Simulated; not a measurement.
## Collinear magnetic orders of La2MnCoO6

A self-consistent run ends on one state, which hangs on the start. Several orders of La2MnCoO6 are therefore started and their energies compared.

Main program and level: unnamed code; PBEsol with U = 3.5 eV on Co d and U = 4 eV on Mn d; plane-wave spin-polarised DFT, collinear, default PAW files, self-consistent single point.

## 1. The starting structure

Symmetry: P2_1/c, No. 14, monoclinic system. Conventional cell: a = 5.583 Å, b = 5.552 Å, c = 9.654 Å, α = 90.00°, β = 125.28°, γ = 90.00°. La has 9 O at 2.42 to 3.05 Å nearest. Mn has 6 O at 1.95 to 1.96 Å nearest. Nearest to Co lie 6 O at 2.06 to 2.08 Å. O has 1 Mn at 1.96 Å and 1 Co at 2.08 Å and 3 La at 2.42 to 3.05 Å nearest. O has 1 Mn at 1.95 Å and 1 Co at 2.07 Å and 3 La at 2.45 to 2.80 Å nearest. Nearest to O lie 1 Mn at 1.96 Å and 1 Co at 2.06 Å and 3 La at 2.45 to 2.80 Å. Farther neighbours and most contacts between anions are not listed.

## 2. Run 1 (ferro ++++)

The first start has every moment pointing the same way.

The input, input.yaml:

```yaml
crystal:
  lattice:
    - [5.582891, 0.0, 0.0]
    - [0.0, 5.55215, 0.0]
    - [-5.575773, 0.0, 7.880801]
  atoms:
    - { symbol: La, position: [0.742354, 0.531699, 0.24909] }
    - { symbol: La, position: [0.742354, 0.968301, 0.74909] }
    - { symbol: La, position: [0.257646, 0.468301, 0.75091] }
    - { symbol: La, position: [0.257646, 0.031699, 0.25091] }
    - { symbol: Mn, position: [0.0, 0.0, 0.5], spin: 4.5 }
    - { symbol: Mn, position: [0.0, 0.5, 0.0], spin: 4.5 }
    - { symbol: Co, position: [0.5, 0.5, 0.5], spin: 3.0 }
    - { symbol: Co, position: [0.5, 0.0, 0.0], spin: 3.0 }
    - { symbol: O, position: [0.832933, 0.989304, 0.257765] }
    - { symbol: O, position: [0.832933, 0.510696, 0.757765] }
    - { symbol: O, position: [0.167067, 0.010696, 0.742235] }
    - { symbol: O, position: [0.167067, 0.489304, 0.242235] }
    - { symbol: O, position: [0.685652, 0.789508, 0.459781] }
    - { symbol: O, position: [0.685652, 0.710492, 0.959781] }
    - { symbol: O, position: [0.314348, 0.210492, 0.540219] }
    - { symbol: O, position: [0.314348, 0.289508, 0.040219] }
    - { symbol: O, position: [0.249525, 0.777534, 0.040278] }
    - { symbol: O, position: [0.249525, 0.722466, 0.540278] }
    - { symbol: O, position: [0.750475, 0.222466, 0.959722] }
    - { symbol: O, position: [0.750475, 0.277534, 0.459722] }
magnetization:
  spin_polarized: true
kpoints:
  mp_grid: { grid: [6, 4, 4] }
hamiltonian:
  xc: pbesol
  hubbard:
    sites:
      - { species: Co, l: d, u_eff: 3.5 }
      - { species: Mn, l: d, u_eff: 4.0 }
    projectors: ortho-atomic
scf:
  occupations: { method: fermi_dirac, width: 0.1 }
checkpoint:
  write: ground.run
  compress: false
  write_wavefunctions: false
  write_every: 100000
output:
  write_density: true
  write_potential: true
  elf: true
  volumetric_format: npy
```

Launch:

```sh
$ dft run input.yaml --threads 16 --pin off --max-ram 30720MiB --backend cpu --events-out ev --progress --plain --runs-dir out
```

Numbers of over 12 decimals in the logs are rounded to 6 here.

The log of the run:

```text
Engine: dft, aarch64-unknown-linux-gnu
Pseudopotentials: kind: paw
Pseudopotential: La, paw, valence charge 11, recommended cutoff 420 eV (normal), La.paw
Pseudopotential: Mn, paw, valence charge 15, recommended cutoff 420 eV (normal), Mn.paw
Pseudopotential: Co, paw, valence charge 17, recommended cutoff 420 eV (normal), Co.paw
Pseudopotential: O, paw, valence charge 6, recommended cutoff 420 eV (normal), O.paw
Functional definition: PBEsol
  exchange = pbesol_x
  correlation = pbesol_c
Crystal: 20 atoms, lattice volume = 244.282 Å³
Basis set: ecut = 420 eV, 4811 PW (Γ)
Bands: 118, of which v1, the nominal top of the filled ones, is band 90 counted from 1 (89 counted from 0)
Symmetry: 4 space group operations
Space group: P21/c (ITA 14), of the structure as read, at distance tolerance 6.3e-5 Å
Magnetic group: BNS 14.75 (UNI 82), of the structure as read, at distance tolerance 6.3e-5 Å
k-points: 42 of 96
Non-local potential: La, projectors of the file, l = 0: 3, l = 1: 2, l = 2: 2, l = 3: 3
Non-local potential: Mn, projectors of the file, l = 0: 3, l = 1: 2, l = 2: 3, l = 3: 1
Non-local potential: Co, projectors of the file, l = 0: 3, l = 1: 2, l = 2: 3, l = 3: 1
Non-local potential: O, projectors of the file, l = 0: 2, l = 1: 2, l = 2: 1
PAW form: soft (Blöchl's): semilocal exchange-correlation on the pseudo side does not see the compensation charge
PAW frozen core: La, regenerated for the run's functional, and the local potential with it (the file was generated under x = pbe(κ = 0.804, μ = 0.219515), c = pbe(β = 0.066725))
PAW frozen core: Mn, regenerated for the run's functional, and the local potential with it (the file was generated under x = pbe(κ = 0.804, μ = 0.219515), c = pbe(β = 0.066725))
PAW frozen core: Co, regenerated for the run's functional, and the local potential with it (the file was generated under x = pbe(κ = 0.804, μ = 0.219515), c = pbe(β = 0.066725))
PAW frozen core: O, regenerated for the run's functional, and the local potential with it (the file was generated under x = pbe(κ = 0.804, μ = 0.219515), c = pbe(β = 0.066725))
PAW one-centre angular grid: La, 590 points (default); XC on 64 Gauss nodes
PAW one-centre angular grid: Mn, 590 points (default); XC on 64 Gauss nodes
PAW one-centre angular grid: Co, 590 points (default); XC on 64 Gauss nodes
PAW one-centre angular grid: O, 110 points (default); XC on 64 Gauss nodes
Initial density: superposition of atomic densities (chi_scale 0.1, normalization cell, long waves kept (reshape's long-wave potential 0.00 eV rms))
Starting moments: Σ|m| = 15 μB on 4 of 20 sites
Initial wavefunctions: pseudopotential atomic-orbital guess
Functional: x = pbesol(κ = 0.804, μ = 0.123457), c = pbesol(β = 0.046)
SCF iter   1: F=—  HF=-49311.106356 eV  |F-HF|=—  |Δ(HF+E_count)|=         —  Δρ=8.41e-2 (↑5.44e-2 ↓8.41e-2)  dr2=3.23e1  dr2_m=2.06e0  M=12.149 μB ∫|m|=13.133 μB  β_m=0.30  ethr=3.10e-3  ⟨swp⟩=4.0  Hψ=31618  notcnv=0
preconditioner: auto → Kerker (q_TF=auto, 2.593 Å⁻¹)  [metal: Δε(μ)=0.006 eV  Ē_g=9.840 eV  σ=0.100 eV  W_gap=0.02  n_scr=66 (ndim 8)  ℏωp=28.1 eV  f_vac=0.000  D(μ)=11.89/eV (n_scr^D=106)]
spin=Collinear: Kerker preconditioning applied to the charge; magnetization (m = ρ↑ − ρ↓) channel mixes plain (no charge-response kernel on spin).
SCF iter   2: F=—  HF=-49308.315106 eV  |F-HF|=—  |Δ(HF+E_count)|=    2.79e0  Δρ=7.07e-2 (↑2.67e-2 ↓7.07e-2)  dr2=1.68e1  dr2_m=2.27e0  M=15.503 μB ∫|m|=15.768 μB  β_m=1.00  ethr=3.10e-3  ⟨swp⟩=2.9  Hψ=22561  notcnv=0
SCF iter   3: F=—  HF=-49308.050939 eV  |F-HF|=—  |Δ(HF+E_count)|=   2.64e-1  Δρ=5.39e-2 (↑3.56e-2 ↓5.39e-2)  dr2=5.21e0  dr2_m=3.11e0  M=12.052 μB ∫|m|=13.328 μB  β_m=0.30  ethr=3.10e-3  ⟨swp⟩=2.2  Hψ=18025  notcnv=0
SCF iter   4: F=—  HF=-49308.514581 eV  |F-HF|=—  |Δ(HF+E_count)|=   4.64e-1  Δρ=3.15e-2 (↑2.52e-2 ↓3.15e-2)  dr2=1.86e0  dr2_m=1.22e0  M=12.164 μB ∫|m|=13.447 μB  β_m=0.30  ethr=2.89e-3  ⟨swp⟩=2.1  Hψ=13344  notcnv=0  defer=155
SCF iter   5: F=—  HF=-49309.821762 eV  |F-HF|=—  |Δ(HF+E_count)|=    1.31e0  Δρ=5.98e-2 (↑4.20e-2 ↓5.98e-2)  dr2=1.99e1  dr2_m=1.10e0  M=15.361 μB ∫|m|=15.677 μB  β_m=1.00  ethr=1.04e-3  ⟨swp⟩=3.9  Hψ=26648  notcnv=0  defer=768
SCF iter   6: F=—  HF=-49308.762250 eV  |F-HF|=—  |Δ(HF+E_count)|=    1.06e0  Δρ=2.55e-2 (↑2.55e-2 ↓1.55e-2)  dr2=1.32e0  dr2_m=6.94e-1  M=13.490 μB ∫|m|=14.340 μB  β_m=0.30  ethr=1.04e-3  ⟨swp⟩=3.1  Hψ=22249  notcnv=0  defer=367
SCF iter   7: F=—  HF=-49309.260188 eV  |F-HF|=—  |Δ(HF+E_count)|=   4.98e-1  Δρ=3.72e-2 (↑2.42e-2 ↓3.72e-2)  dr2=1.10e0  dr2_m=1.81e0  M=12.160 μB ∫|m|=13.412 μB  β_m=0.30  ethr=7.32e-4  ⟨swp⟩=2.2  Hψ=12854  notcnv=0  defer=779
SCF iter   8: F=—  HF=-49309.790515 eV  |F-HF|=—  |Δ(HF+E_count)|=   5.30e-1  Δρ=2.33e-2 (↑1.73e-2 ↓2.33e-2)  dr2=1.51e-1  dr2_m=8.45e-1  M=12.176 μB ∫|m|=13.469 μB  β_m=1.00  ethr=6.11e-4  ⟨swp⟩=2.6  Hψ=14253  notcnv=0  defer=767
SCF iter   9: F=—  HF=-49310.207385 eV  |F-HF|=—  |Δ(HF+E_count)|=   4.17e-1  Δρ=6.58e-3 (↑6.58e-3 ↓5.93e-3)  dr2=1.95e-1  dr2_m=5.72e-3  M=12.195 μB ∫|m|=13.530 μB  β_m=1.00  ethr=8.39e-5  ⟨swp⟩=3.1  Hψ=19644  notcnv=0  defer=769
SCF iter  10: F=—  HF=-49310.389314 eV  |F-HF|=—  |Δ(HF+E_count)|=   1.82e-1  Δρ=4.06e-3 (↑4.06e-3 ↓3.61e-3)  dr2=6.72e-2  dr2_m=1.47e-2  M=12.018 μB ∫|m|=13.363 μB  β_m=0.30  ethr=8.39e-5  ⟨swp⟩=2.1  Hψ=19469  notcnv=0  defer=775
[...]
spin-set hold released at iteration 15 (site moments' squared step at or under half its running peak, from the soft ceiling on): the magnetisation degrees of freedom join the quasi-Newton model from the next iteration; the mixer history was flushed
[...]
SCF iter  53: F=—  HF=-49310.689301 eV  |F-HF|=—  |Δ(HF+E_count)|=   3.93e-6  Δρ=1.02e-5 (↑5.09e-6 ↓1.02e-5)  dr2=1.67e-7  dr2_m=5.22e-8  M=12.000 μB ∫|m|=13.144 μB  β_m=0.92  ethr=6.26e-10  ⟨swp⟩=2.5  Hψ=17602  notcnv=0  defer=268
SCF iter  54: F=—  HF=-49310.689302 eV  |F-HF|=—  |Δ(HF+E_count)|=   4.72e-7  Δρ=1.43e-5 (↑8.00e-6 ↓1.43e-5)  dr2=3.86e-7  dr2_m=9.22e-8  M=12.000 μB ∫|m|=13.144 μB  β_m=0.93  ethr=9.26e-11  ⟨swp⟩=3.1  Hψ=20501  notcnv=0  defer=268
SCF iter  55: F=—  HF=-49310.689302 eV  |F-HF|=—  |Δ(HF+E_count)|=   2.62e-7  Δρ=1.52e-5 (↑5.01e-6 ↓1.52e-5)  dr2=2.74e-7  dr2_m=1.23e-7  M=12.000 μB ∫|m|=13.143 μB  β_m=0.96  ethr=9.26e-11  ⟨swp⟩=2.5  Hψ=17682  notcnv=0  defer=268
SCF iter  56: F=—  HF=-49310.689303 eV  |F-HF|=—  |Δ(HF+E_count)|=   7.35e-7  Δρ=1.21e-5 (↑1.21e-5 ↓9.22e-6)  dr2=6.33e-7  dr2_m=5.17e-8  M=12.000 μB ∫|m|=13.144 μB  β_m=0.80  ethr=9.26e-11  ⟨swp⟩=2.5  Hψ=17580  notcnv=0  defer=268
SCF iter  57: F=-49310.689303 eV  HF=-49310.689303 eV  |F-HF|=4.60e-8  |Δ(HF+E_count)|=   4.20e-7  Δρ=5.38e-6 (↑2.26e-6 ↓5.38e-6)  dr2=4.69e-8  dr2_m=1.40e-8  M=12.000 μB ∫|m|=13.143 μB  ethr=5.56e-11  ⟨swp⟩=12.1  Hψ=53557  notcnv=0
SCF 1 converged in 57 iterations: F = -49310.689303 eV  dr2 = 4.69e-8
  greatest PAW one-centre occupation: 1.003 electrons in one spin orbital (limit 2), on the Co atom at site 6 (counted from 0), in its partial waves of l = 1
Symmetry: 2 space group operations
k-points: 52 of 96
Initial density: read from a saved state, or passed on in memory by an earlier SCF of this step, an earlier step, the calling program or the single point that the run made first
Starting moments: Σ|m| = 15 μB on 4 of 20 sites; this step starts from the density that it was given
Initial wavefunctions: those read from a saved state, or passed on in memory by an earlier step or the calling program
iter 1 solved again at ethr=2.61e-11 eV; its pass at ethr=5.56e-7 eV (dr2=4.70e-8 eV) is discarded
SCF iter   1: F=—  HF=-49310.689303 eV  |F-HF|=—  |Δ(HF+E_count)|=         —  Δρ=5.38e-6 (↑2.26e-6 ↓5.38e-6)  dr2=4.70e-8  dr2_m=1.40e-8  M=12.000 μB ∫|m|=13.143 μB  ethr=2.61e-11  ⟨swp⟩=1.0  Hψ=60003  notcnv=0
preconditioner: auto → Resta (q_TF=auto, 2.593 Å⁻¹)  ε∞=7.5  [insulator: Δε(μ)=0.845 eV  Ē_g=11.063 eV  σ=0.100 eV  W_gap=0.97  n_scr=66 (ndim 8)  ℏωp=28.1 eV  f_vac=0.000  D(μ)=0.05/eV (n_scr^D=0)  ε∞_Penn≈7.5]
spin=Collinear: Resta preconditioning applied to the charge; magnetization (m = ρ↑ − ρ↓) channel mixes plain (no charge-response kernel on spin).
SCF iter   2: F=—  HF=-49310.689408 eV  |F-HF|=—  |Δ(HF+E_count)|=   1.05e-4  Δρ=9.72e-4 (↑9.72e-4 ↓9.22e-4)  dr2=1.25e-2  dr2_m=1.64e-4  M=12.000 μB ∫|m|=13.141 μB  ethr=5.56e-7  ⟨swp⟩=2.0  Hψ=52522  notcnv=0
SCF iter   3: F=—  HF=-49310.688680 eV  |F-HF|=—  |Δ(HF+E_count)|=   7.28e-4  Δρ=1.81e-4 (↑1.81e-4 ↓1.17e-4)  dr2=4.76e-4  dr2_m=1.04e-5  M=12.000 μB ∫|m|=13.144 μB  ethr=5.56e-7  ⟨swp⟩=1.6  Hψ=34900  notcnv=0
SCF iter   4: F=—  HF=-49310.689305 eV  |F-HF|=—  |Δ(HF+E_count)|=   6.25e-4  Δρ=2.63e-5 (↑2.63e-5 ↓2.17e-5)  dr2=1.14e-5  dr2_m=1.11e-7  M=12.000 μB ∫|m|=13.144 μB  ethr=2.99e-7  ⟨swp⟩=1.0  Hψ=24960  notcnv=0
an SCF along what the orbitals of the run's state read of its open shells (or to have them read: on a GPU, or by another smearing), with 2 of the crystal's symmetry operations given up (52 k-points in place of 42), reached no lower state that the run goes on to. This is no proof of a minimum
SCF converged after 57 iterations
Magnetization: 12.0005 μB (96.0002 up, 83.9998 down)
Absolute magnetization: 13.1905 μB (∫|ρ↑−ρ↓|, with the PAW one-centre terms)
Spin contamination: 0.3935 ħ² per cell (⟨S²⟩ above its minimum at these occupations)
Per-site moments (μB) at R_I (Å): [(0.00688109, 0.998836), (0.00688109, 0.998836), (0.00688109, 0.998836), (0.00688109, 0.998836), (2.994102, 0.805103), (2.994102, 0.805103), (2.416226, 0.851428), (2.416226, 0.851428), (-0.011199, 0.806487), (-0.011199, 0.806487), (-0.011199, 0.806487), (-0.011199, 0.806487), (-0.00931769, 0.805103), (-0.00931769, 0.805103), (-0.00931769, 0.805103), (-0.00931769, 0.805103), (-0.010643, 0.808387), (-0.010643, 0.808387), (-0.010643, 0.808387), (-0.010643, 0.808387)]
Free energy (F): -49310.689303 eV
Harris-Foulkes:  -49310.689303 eV  (|F-HF|=4.60e-8)
Internal energy: -49310.685814 eV  (E = F + TS)
E sigma→0 (E₀):  -49310.687558 eV
Entropy (-TS):   -0.003490 eV (-0.174 meV/atom)
Fermi energy:    12.137275 eV
--- Per-component energies (eV) ---
  E_band       = -1145.331118
  E_kinetic    = 4337.924446
  E_local      = -17090.874782  (includes V_loc(G=0)·N_el)
  E_nonlocal   = 2380.950469
  E_hartree    = 6952.423040
  E_xc         = -1962.629787
  E_vxc        = -2401.876711  (∫ρ·V_xc dr)
  E_hubbard    = 6.367681  (on-site DFT+U / exact-exchange correction)
  E_vhub       = -33.406579  (the Hubbard potential's part of the band-sum identity)
  E_paw        = -28643.958266  (= ΣΔE_a)
  E_vpaw       = -2242.942880  (= ΣTr[D̂ρ^β])
  E_aug_tail   = 0.029069  (compensation charges beyond the density's cutoff)
  E_ewald      = -15292.735317
  E_core_change = 1.817632  (= ΣΔE_core)
  E_smearing   = -0.003490  (= −TS)
  E_closure    = -0.000000  (closes the sum)
  Σ components = -49310.689303   (vs F -49310.689303, Δ=0.00e0)
--- Band table (eV; the first three rows and the last of 84) ---
  k-point 0 ↑: bands = [... 86 lower, 10.3470, 10.4306, 10.5151, 10.6201, 10.6887, 10.7122, 10.7837, 10.8317, ... 24 higher]
  k-point 1 ↑: bands = [... 86 lower, 10.3531, 10.4661, 10.4863, 10.5859, 10.6693, 10.7212, 10.7642, 10.8162, ... 24 higher]
  k-point 2 ↑: bands = [... 86 lower, 10.3978, 10.3978, 10.5245, 10.5245, 10.7311, 10.7311, 10.7669, 10.7669, ... 24 higher]
  k-point 41 ↓: bands = [... 86 lower, 14.3507, 14.3507, 14.7027, 14.7027, 14.7976, 14.7976, 15.0523, 15.0523, ... 24 higher]
Occupation matrices written to <dir>
```

The job ended after 2.7 min (16 threads of Arm Neoverse V2, shared host; peak memory 9.5 GiB; 40 min of CPU time).

Site moment by atom:

```csv
atom,site moment (μB)
La1,0.01
La2,0.01
La3,0.01
La4,0.01
Mn5,2.99
Mn6,2.99
Co7,2.42
Co8,2.42
O9,-0.01
O10,-0.01
O11,-0.01
O12,-0.01
O13,-0.01
O14,-0.01
O15,-0.01
O16,-0.01
O17,-0.01
O18,-0.01
O19,-0.01
O20,-0.01
```

The run ends ferromagnetic, with moments up to 2.99 μB.

Spin density in the ac plane at fractional y = 0.000, with atoms of La and Mn and Co and O within 0.2 Å of it.

Values in units of 1e0 e/Å³, 24 rows by 15 columns, each cell a mean:
```
 0.0  0.0  0.0  0.0  0.0  0.2  2.0  4.8  1.1  0.2  0.0  0.0  0.0  0.0  0.0
 0.0  0.0  0.0  0.0  0.0  0.3  0.9  0.3  0.0  0.0  0.0  0.0  0.0  0.0  0.0
 0.0  0.0  0.0  0.0  0.0  0.1  0.1  0.0  0.0  0.0  0.0  0.0  0.0  0.0  0.0
 0.0  0.0  0.0  0.0  0.0  0.0  0.0  0.0  0.0  0.0  0.0  0.0  0.0  0.0  0.0
 0.0  0.0  0.0 -0.1  0.0  0.0  0.0  0.0  0.0  0.0  0.0  0.0  0.0  0.0  0.0
 0.0  0.0  0.0  0.0  0.0  0.0  0.0  0.0  0.0  0.0  0.0  0.0  0.0  0.0  0.0
 0.0  0.0 -0.1  0.0  0.0  0.0  0.0  0.0  0.0  0.0  0.0  0.0  0.0  0.0  0.0
 0.0 -0.1 -0.1  0.0  0.0  0.0  0.0  0.0  0.0  0.0  0.0  0.0  0.0  0.0  0.0
 0.0  0.0  0.0  0.0  0.0  0.0  0.0  0.0  0.0  0.0  0.0  0.0  0.0  0.0  0.0
 0.2  0.3  0.3  0.1  0.0  0.0  0.0  0.0  0.0  0.0  0.0  0.0  0.0  0.0  0.1
 2.1  2.1  0.8  0.1  0.0  0.0  0.0  0.0  0.0  0.0  0.0  0.0  0.0  0.2  0.8
 5.9  2.7  0.5  0.1  0.0  0.0  0.0  0.0  0.0  0.0  0.0  0.0  0.1  0.7  3.5
 3.5  1.0  0.2  0.0  0.0  0.0  0.0  0.0  0.0  0.0  0.0  0.0  0.3  1.5  4.0
 0.5  0.2  0.0  0.0  0.0  0.0  0.0  0.0  0.0  0.0  0.0  0.1  0.3  0.9  0.9
 0.1  0.0  0.0  0.0  0.0  0.0  0.0  0.0  0.0  0.0  0.0  0.1  0.1  0.1  0.1
 0.0  0.0  0.0  0.0  0.0  0.0  0.0  0.0  0.0  0.0  0.0  0.0  0.0  0.0  0.0
 0.0  0.0  0.0  0.0  0.0  0.0  0.0  0.0  0.0  0.0  0.0  0.0 -0.1 -0.2  0.0
 0.0  0.0  0.0  0.0  0.0  0.0  0.0  0.0  0.0  0.0  0.0  0.0  0.0  0.0  0.0
 0.0  0.0  0.0  0.0  0.0  0.0  0.0  0.0  0.0  0.0  0.0  0.0 -0.1  0.0  0.0
 0.0  0.0  0.0  0.0  0.0  0.0  0.0  0.0  0.0  0.0  0.0  0.0  0.0  0.0  0.0
 0.0  0.0  0.0  0.0  0.0  0.0  0.0  0.0  0.0  0.0  0.0  0.0  0.0  0.0  0.0
 0.0  0.0  0.0  0.0  0.0  0.0  0.0  0.0  0.2  0.4  0.1  0.0  0.0  0.0  0.0
 0.0  0.0  0.0  0.0  0.0  0.0  0.1  0.5  2.1  0.7  0.1  0.0  0.0  0.0  0.0
 0.0  0.0  0.0  0.0  0.0  0.1  1.1  6.6  5.2  0.7  0.1  0.0  0.0  0.0  0.0
```
Columns run along a (5.6 Å), rows up along c (9.7 Å). Atoms in or near the plane, at fractional coordinates: La at (0.74, 0.75), La at (0.26, 0.25), Mn at (0.00, 0.50), Co at (0.50, 0.00), O at (0.83, 0.26), O at (0.17, 0.74).

Valence density in the ac plane at fractional y = 0.000, with atoms of La and Mn and Co and O within 0.2 Å of it. It is the smooth field of the valence electrons, not physical close to the nuclei.

Ten steps, logarithmic in the rise over the least value, from '_' (0 e/Å³) to '@' (38 e/Å³), each cell a mean:
```
________..==##@@**::__________
________..--++++::____________
________........________......
____..::::..________..::----::
....--====::______..--------::
..==++**==..____..----------..
::++**++::______::--------::..
::====::______..::------::....
::::::..______..::::::..____..
::--::..________....________..
****==..__________________..==
%%##--..________________..==##
##==..__________________::++%%
--..____________________::==++
..______........________..::::
..____::::--::..________::----
::..::--------..______::==++==
..::----------..____::==****--
..::--------..____..--++++==::
..--------..______..::----..__
..::::::..________......______
__..__________..----::________
____________::**##++::________
__________::**@@@@++..________
```
Columns run along a (5.6 Å), rows up along c (9.7 Å). Atoms in or near the plane, at fractional coordinates: La at (0.74, 0.75), La at (0.26, 0.25), Mn at (0.00, 0.50), Co at (0.50, 0.00), O at (0.83, 0.26), O at (0.17, 0.74).

ELF in the ac plane at fractional y = 0.000, with atoms of La and Mn and Co and O within 0.2 Å of it. It is the smooth field of the valence electrons, not physical close to the nuclei.

Ten even steps from '0' (0.03) to '9' (0.94), each cell a mean:
```
000003896100000
000012442000001
200110110001466
213564100147898
257787201686587
485586106840374
775773028733762
887630038878624
553100026886103
222000002420001
674111000000013
972011000011038
741000000111158
310001100110244
210146630000122
621688861002577
626756861037768
357206840277468
376248610487685
588785101478741
588630001123200
232100022110000
000000157520000
000001599410000
```
Columns run along a (5.6 Å), rows up along c (9.7 Å). Atoms in or near the plane, at fractional coordinates: La at (0.74, 0.75), La at (0.26, 0.25), Mn at (0.00, 0.50), Co at (0.50, 0.00), O at (0.83, 0.26), O at (0.17, 0.74).

(Continued in part 2 of 2.)

[Logs and program files are shortened in this print: banners, set-up blocks, solver, clock and traceback lines can be left out without a mark of their own.]

[Logs are printed without paths, hosts, clocks, repeated set-up lines and the standing remarks that a program may print on its own settings, such as how far it seeks lower states.]

[Hosts, paths, dates, database ids (printed as entryN), source tags and the programs' standing remarks are cut or masked in the printed files.]

[Where a cell is said to come from a database of computed structures, the database is the Materials Project.]
